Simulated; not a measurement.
## MoS2: what the settings do to the optical spectrum

Aim: to see which settings the spectrum of MoS2 depends on, and what each costs.

Calculated with an electronic-structure code; DFT, PBE, plane-wave PAW, default files, scalar-relativistic, independent-particle optical response without local fields.

## 1. Starting point

The cell holds 3 atoms: 1 Mo and 2 S. Cell: a = 3.160 Å, b = 3.160 Å, c = 29.962 Å, α = 90.0°, β = 90.0°, γ = 60.0°. It derives from MoS2. One layer cut from layered MoS2. Vacuum lies along c. The height across the vacuum is the one that the program set for its solve, not the one typed.

## 2. Relaxation

The structure was built or cut out here, so it is relaxed before any spectrum is computed.

This step: DFT, PBE, plane-wave PAW, default files, scalar-relativistic, relaxation.

File input.yaml:

```yaml
crystal:
  lattice:
    - [3.16, 0.0, 0.0]
    - [1.58, 2.73664028, 0.0]
    - [0.0, 0.0, 19.08115]
  atoms:
    - { symbol: Mo, position: [0.66666667, 0.66666667, 0.50016115] }
    - { symbol: S, position: [0.0, 0.0, 0.41926194] }
    - { symbol: S, position: [0.0, 0.0, 0.58073806] }
  periodic: [true, true, false]
kpoints:
  mp_grid: { grid: [10, 10, 1] }
scf:
  occupations: { method: fermi_dirac, width: 0.05 }
hamiltonian:
  xc: pbe
  pseudopotentials: { kind: paw }
output:
  forces: true
  stress: true
relax:
  f_tol: 0.02
  max_steps: 50
  cell: {}
```

Command:

```
dft run input.yaml --threads 4 --pin off --max-ram 8192MiB --backend cpu --events-out ev --progress --plain --runs-dir out
```

Numbers of over 12 decimals in the logs are rounded to 6 here.

Log:

```text
[...]
cell:  # Å, volume = 263.1823 Å³
    - [3.184751, 1.8319246196097296e-18, 0]
    - [1.592375, 2.758075, 0]
    - [0, 0, 29.962300134276]
  atoms:
    - { symbol: Mo, position: [0.666667, 0.666667, 0.318453] }
    - { symbol: S, position: [-4.9343245492941374e-17, -4.9343245492941355e-17, 0.266298] }
    - { symbol: S, position: [-4.9343245492941374e-17, -4.9343245492941355e-17, 0.370610] }
[key lines of the parts left out:]
SCF converged after 8 iterations
Free energy (F): -6762.816055 eV
Fermi energy:    -5.065451 eV
P = ½ c Tr σ = -0.0059 N/m
```

It took 7.3 s on 4 threads of Intel Xeon Platinum 8559C (Emerald Rapids), shared host; peak memory 0.56 GiB; 25 s of CPU time.

With the open boundary the program solves in a cell lengthened to 30.0 Å along the normal; volumes below are of that cell.

Relaxation path:

| step | energy less that of the first step (eV) | largest force component (eV/Å) | volume (Å³) |
| --- | --- | --- | --- |
| 1 | 0.0000 | 0.6403 | 259.11 |
| 2 | -0.0215 | 0.1577 | 261.96 |
| 3 | -0.0231 | 0.0140 | 263.82 |
| 4 | -0.0232 | 0.0013 | 263.18 |
| 5* | -0.0233 | 0.0013 | 263.18 |

Relaxation steps marked * repeat the geometry before them on a plane-wave basis chosen anew for their cell, so energy and pressure can jump there.

The run keeps the 6 symmetry operations that it works with, so distortions that break them were not tested.

| cell as run | before | after | change |
| --- | --- | --- | --- |
| a (Å) | 3.160 | 3.185 | +0.8 % |
| b (Å) | 3.160 | 3.185 | +0.8 % |

The atoms that moved most (Å, along periodic axes as changes of fractional coordinates times the final cell, across vacuum about the mean position):

| atom | dx | dy | dz | length |
| --- | --- | --- | --- | --- |
| S3 | 0.000 | 0.000 | 0.023 | 0.023 |
| S2 | 0.000 | 0.000 | -0.021 | 0.021 |

Final coordinates:

```xyz
3
Lattice="3.1848 0.0000 0.0000 1.5924 2.7581 0.0000 0.0000 0.0000 29.9623" Properties=species:S:1:pos:R:3
Mo    3.1848    1.8387    9.5416
S     0.0000    0.0000    7.9789
S     0.0000    0.0000   11.1043
```

The relaxation ends with a largest force component of 0.0013 eV/Å.

## 3. Spectrum

With the density converged, the vertical transitions are summed over the zone.

This step: DFT, PBE, plane-wave PAW, default files, scalar-relativistic, independent-particle optical response without local fields.

File input.yaml:

```yaml
crystal:
  lattice:
    - [3.1847507674, 0.0, 0.0]
    - [1.5923753837, 2.7580750693, 0.0]
    - [0.0, 0.0, 18.13]
  atoms:
    - { symbol: Mo, position: [0.6666666667, 0.6666666667, 0.4999990381] }
    - { symbol: S, position: [0.0, 0.0, 0.4138054324] }
    - { symbol: S, position: [0.0, 0.0, 0.5861945676] }
kpoints:
  mp_grid: { grid: [10, 10, 1] }
scf:
  occupations: { method: fixed }
hamiltonian:
  xc: pbe
  pseudopotentials: { kind: paw }
output:
  optics:
    e_range: [0, 12]
    de: 0.05
    sigma: 0.1
    nscf_kmesh: { grid: [18, 18, 1] }
    bands: { spectra_wanted_up_to: 12 }
```

Log:

```text
[...]
Crystal: 3 atoms, lattice volume = 159.250 Å³
Basis set: ecut = 420 eV, 3121 PW (Γ)
Bands: 17, of which v1, the nominal top of the filled ones, is band 13 counted from 1 (12 counted from 0)
[...]
k-points: 14 of 100 (time reversal used)
[...]
SCF 1 converged in 9 iterations: F = -6762.816222 eV  dr2 = 3.70e-12
[...]
SCF converged after 9 iterations
Free energy (F): -6762.816222 eV
[...]
Fermi energy:    -0.497102 eV
[...]
(head of the table of spectra)
# eps_inf(xx yy zz) = 6.084312 6.084312 3.510320
# eps_inf_bands = all
# eps_inf_summed_bands(xx yy zz) = 6.056119 6.056119 3.483773
# eps_inf_completed(xx yy zz) = 6.084312 6.084312 3.510320
# k_sum = mesh_cells
# eps2_relative_error = 0.0008
# eps_inf_relative_error = 0.0039
# f_sum_n_eff(xx yy zz) = 19.218231 19.218231 19.416773 of n_electrons = 26.000000
# f_sum_n_eff_momentum_only(xx yy zz) = 20.675427 20.675427 20.838473
# n_bands = 38
# n_bands_set_by = photon_energy
# valid_up_to_ev = 15.150904
# evaluated_top_ev = 80.750000
# all_electron_strengths = true
# band_completion = completed
# lanczos_steps = 8
# wanted_up_to_ev = 12.000000
# change_inside_cells = 0.0007 (estimated)
```

Elapsed: 15 s, on 4 threads; peak memory 0.94 GiB; 48 s of CPU time.

Read-outs, printed or worked out from the files:

- static polarisability along x: 7.335 Å
- onset (0.5 % absorbance, or the direct gap if higher): 1.675 eV
- strongest absorbance peak: 2.850 eV
- peak absorbance: 29.41 %
- least direct gap on the mesh: 1.675 eV
- bands summed: 38
- spectra valid up to: 15.15 eV
- program's estimate of the k-sum error in Im epsilon: 0.08 %
- electrons in the f-sum: 19.22

The absorbance of the free sheet, E ∥ x or y has structure finer than the step of the table below, so its rows give means over 0.5 eV, whole bins alone (the curve runs from 0 to 12 eV). Peaks (eV: height): 2.85: 29.4, 4.35: 18.9, 6.25: 16.3, 7.70: 9.85, 10.75: 18.6.

Table of absorbance of the free sheet, E ∥ x or y by photon energy; means over each step:

| photon energy (eV) | absorbance of the free sheet, E ∥ x or y (%) |
| --- | --- |
| 1.0 | 0 |
| 1.5 | 0.740 |
| 2.0 | 4.58 |
| 2.5 | 13.1 |
| 3.0 | 19.8 |
| 3.5 | 14.9 |
| 4.0 | 15.0 |
| 4.5 | 16.7 |
| 5.0 | 15.5 |
| 5.5 | 12.6 |
| 6.0 | 14.8 |
| 6.5 | 11.2 |
| 7.0 | 8.80 |
| 7.5 | 9.03 |
| 8.0 | 4.74 |
| 8.5 | 4.38 |
| 9.0 | 8.16 |
| 9.5 | 9.25 |
| 10.0 | 11.7 |
| 10.5 | 17.1 |
| 11.0 | 16.1 |
| 11.5 | 12.4 |

## 4. Biaxial strain, x -2.0 %, y -2.0 %

Deforming the cell changes overlaps and with them gaps and oscillator strengths.

Edit input.yaml of step 3 so:

```diff
@@ -2,4 +2,4 @@
   lattice:
-    - [3.1847507674, 0.0, 0.0]
-    - [1.5923753837, 2.7580750693, 0.0]
+    - [3.1210557521, 0.0, 0.0]
+    - [1.560527876, 2.7029135679, 0.0]
     - [0.0, 0.0, 18.13]
```

Log:

```text
[...]
Crystal: 3 atoms, lattice volume = 152.944 Å³
Basis set: ecut = 420 eV, 2965 PW (Γ)
Bands: 17, of which v1, the nominal top of the filled ones, is band 13 counted from 1 (12 counted from 0)
[...]
k-points: 14 of 100 (time reversal used)
[...]
SCF 1 converged in 10 iterations: F = -6762.769795 eV  dr2 = 2.66e-13
[...]
SCF converged after 10 iterations
Free energy (F): -6762.769795 eV
[...]
Fermi energy:    -0.374727 eV
[...]
(head of the table of spectra)
# eps_inf(xx yy zz) = 5.914916 5.914916 3.561138
# eps_inf_bands = all
# eps_inf_summed_bands(xx yy zz) = 5.885685 5.885685 3.533341
# eps_inf_completed(xx yy zz) = 5.914916 5.914916 3.561138
# k_sum = mesh_cells
# eps2_relative_error = 0.0009
# eps_inf_relative_error = 0.0039
# f_sum_n_eff(xx yy zz) = 19.246394 19.246394 19.434219 of n_electrons = 26.000000
# f_sum_n_eff_momentum_only(xx yy zz) = 20.691508 20.691508 20.863292
# n_bands = 37
# n_bands_set_by = photon_energy
# valid_up_to_ev = 15.093169
# evaluated_top_ev = 80.450000
# all_electron_strengths = true
# band_completion = completed
# lanczos_steps = 9
# wanted_up_to_ev = 12.000000
# change_inside_cells = 0.0008 (estimated)
```

It took 12 s on 4 threads; peak memory 0.93 GiB.

Read-outs, printed or worked out from the files:

| Property | Result |
| --- | --- |
| static polarisability along x | 7.091 Å |
| onset (0.5 % absorbance, or the direct gap if higher) | 1.877 eV |
| strongest absorbance peak | 2.832 eV |
| peak absorbance | 28.53 % |
| least direct gap on the mesh | 1.877 eV |
| bands summed | 37 |
| spectra valid up to | 15.09 eV |
| program's estimate of the k-sum error in Im epsilon | 0.09 % |
| electrons in the f-sum | 19.25 |

The atoms keep their fractional positions in the strained cell; they aren't relaxed.

The runs together. Absorbance of the free sheet against photon energy; read off at these points:

| photon energy (eV) | base run (%) | biaxial strain, x -2.0 %, y -2.0 % (%) |
| --- | --- | --- |
| 1.250 | 0 | 0 |
| 1.500 | 0.0283 | 0 |
| 1.750 | 3.93 | 0.166 |
| 2.000 | 4.56 | 4.54 |
| 2.250 | 4.99 | 4.87 |
| 2.500 | 10.7 | 5.80 |
| 2.750 | 25.9 | 25.4 |
| 2.850 | 29.4 | 28.4 |
| 3.000 | 19.9 | 20.5 |
| 3.250 | 11.0 | 16.9 |
| 3.500 | 16.1 | 14.5 |
| 3.600 | 16.9 | 17.1 |
| 3.750 | 15.3 | 19.5 |
| 4.000 | 13.7 | 14.8 |
| 4.250 | 17.6 | 15.7 |
| 4.350 | 18.9 | 19.3 |
| 4.500 | 16.6 | 19.8 |
| 4.750 | 14.6 | 15.5 |
| 5.000 | 15.2 | 15.0 |
| 5.150 | 17.2 | 16.1 |
| 5.250 | 14.9 | 16.9 |
| 5.500 | 11.2 | 12.7 |
| 5.750 | 15.0 | 14.4 |
| 6.000 | 15.1 | 14.2 |
| 6.250 | 16.3 | 14.2 |
| 6.500 | 9.64 | 15.7 |
| 6.750 | 9.79 | 10.7 |
| 7.000 | 10.1 | 11.0 |
| 7.250 | 7.18 | 9.92 |
| 7.500 | 8.70 | 7.07 |
| 7.750 | 8.91 | 8.49 |
| 8.000 | 3.85 | 7.80 |
| 8.250 | 4.38 | 6.99 |
| 8.500 | 4.00 | 3.82 |
| 8.750 | 5.62 | 6.00 |
| 9.000 | 8.79 | 8.43 |
| 9.250 | 8.57 | 7.70 |
| 9.500 | 9.73 | 9.87 |
| 9.750 | 9.01 | 8.91 |
| 10.000 | 10.6 | 10.2 |
| 10.250 | 16.3 | 14.0 |
| 10.500 | 16.7 | 16.6 |
| 10.750 | 18.6 | 20.0 |
| 10.850 | 17.5 | 20.7 |
| 11.000 | 16.0 | 19.5 |
| 11.250 | 13.9 | 15.4 |
| 11.500 | 12.1 | 13.3 |
| 11.750 | 10.9 | 11.2 |
| 12.000 | 12.9 | 11.2 |

The static polarisability goes from 7.34 to 7.09 Å, the least direct gap goes from 1.68 to 1.88 eV, the onset goes from 1.68 to 1.88 eV and the strongest peak goes from 2.85 to 2.83 eV, in 79 % of the base run's time.

## 5. Summary of results

| Item | Value |
| --- | --- |
| static polarisability along x | 7.34 Å |
| onset (0.5 % absorbance, or the direct gap if higher) | 1.68 eV |
| strongest absorbance peak | 2.85 eV |
| peak absorbance | 29.4 % |

The static polarisability moves in “biaxial strain, x -2.0 %, y -2.0 %” (-3 %). Lines 0.1 eV wide carry a tail of absorption under the direct gap, past the threshold already at 1.58 eV. Excitons and phonon-assisted transitions are missing, and so are local fields; PBE gaps are as a rule too small, which pulls the onset down and the polarisability up. In the base run ε includes the program's bounded estimate of what the bands above those summed add. In the base run the cell is 18.1 Å high, and the in-plane polarisability is (ε − 1) times that height over 4π; a run in another cell uses its own height.

[Logs are printed without paths, hosts, clocks, repeated set-up lines and the standing remarks that a program may print on its own settings, such as how far it seeks lower states.]

[Hosts, paths, dates, database ids (printed as entryN), source tags and the programs' standing remarks are cut or masked in the printed files.]
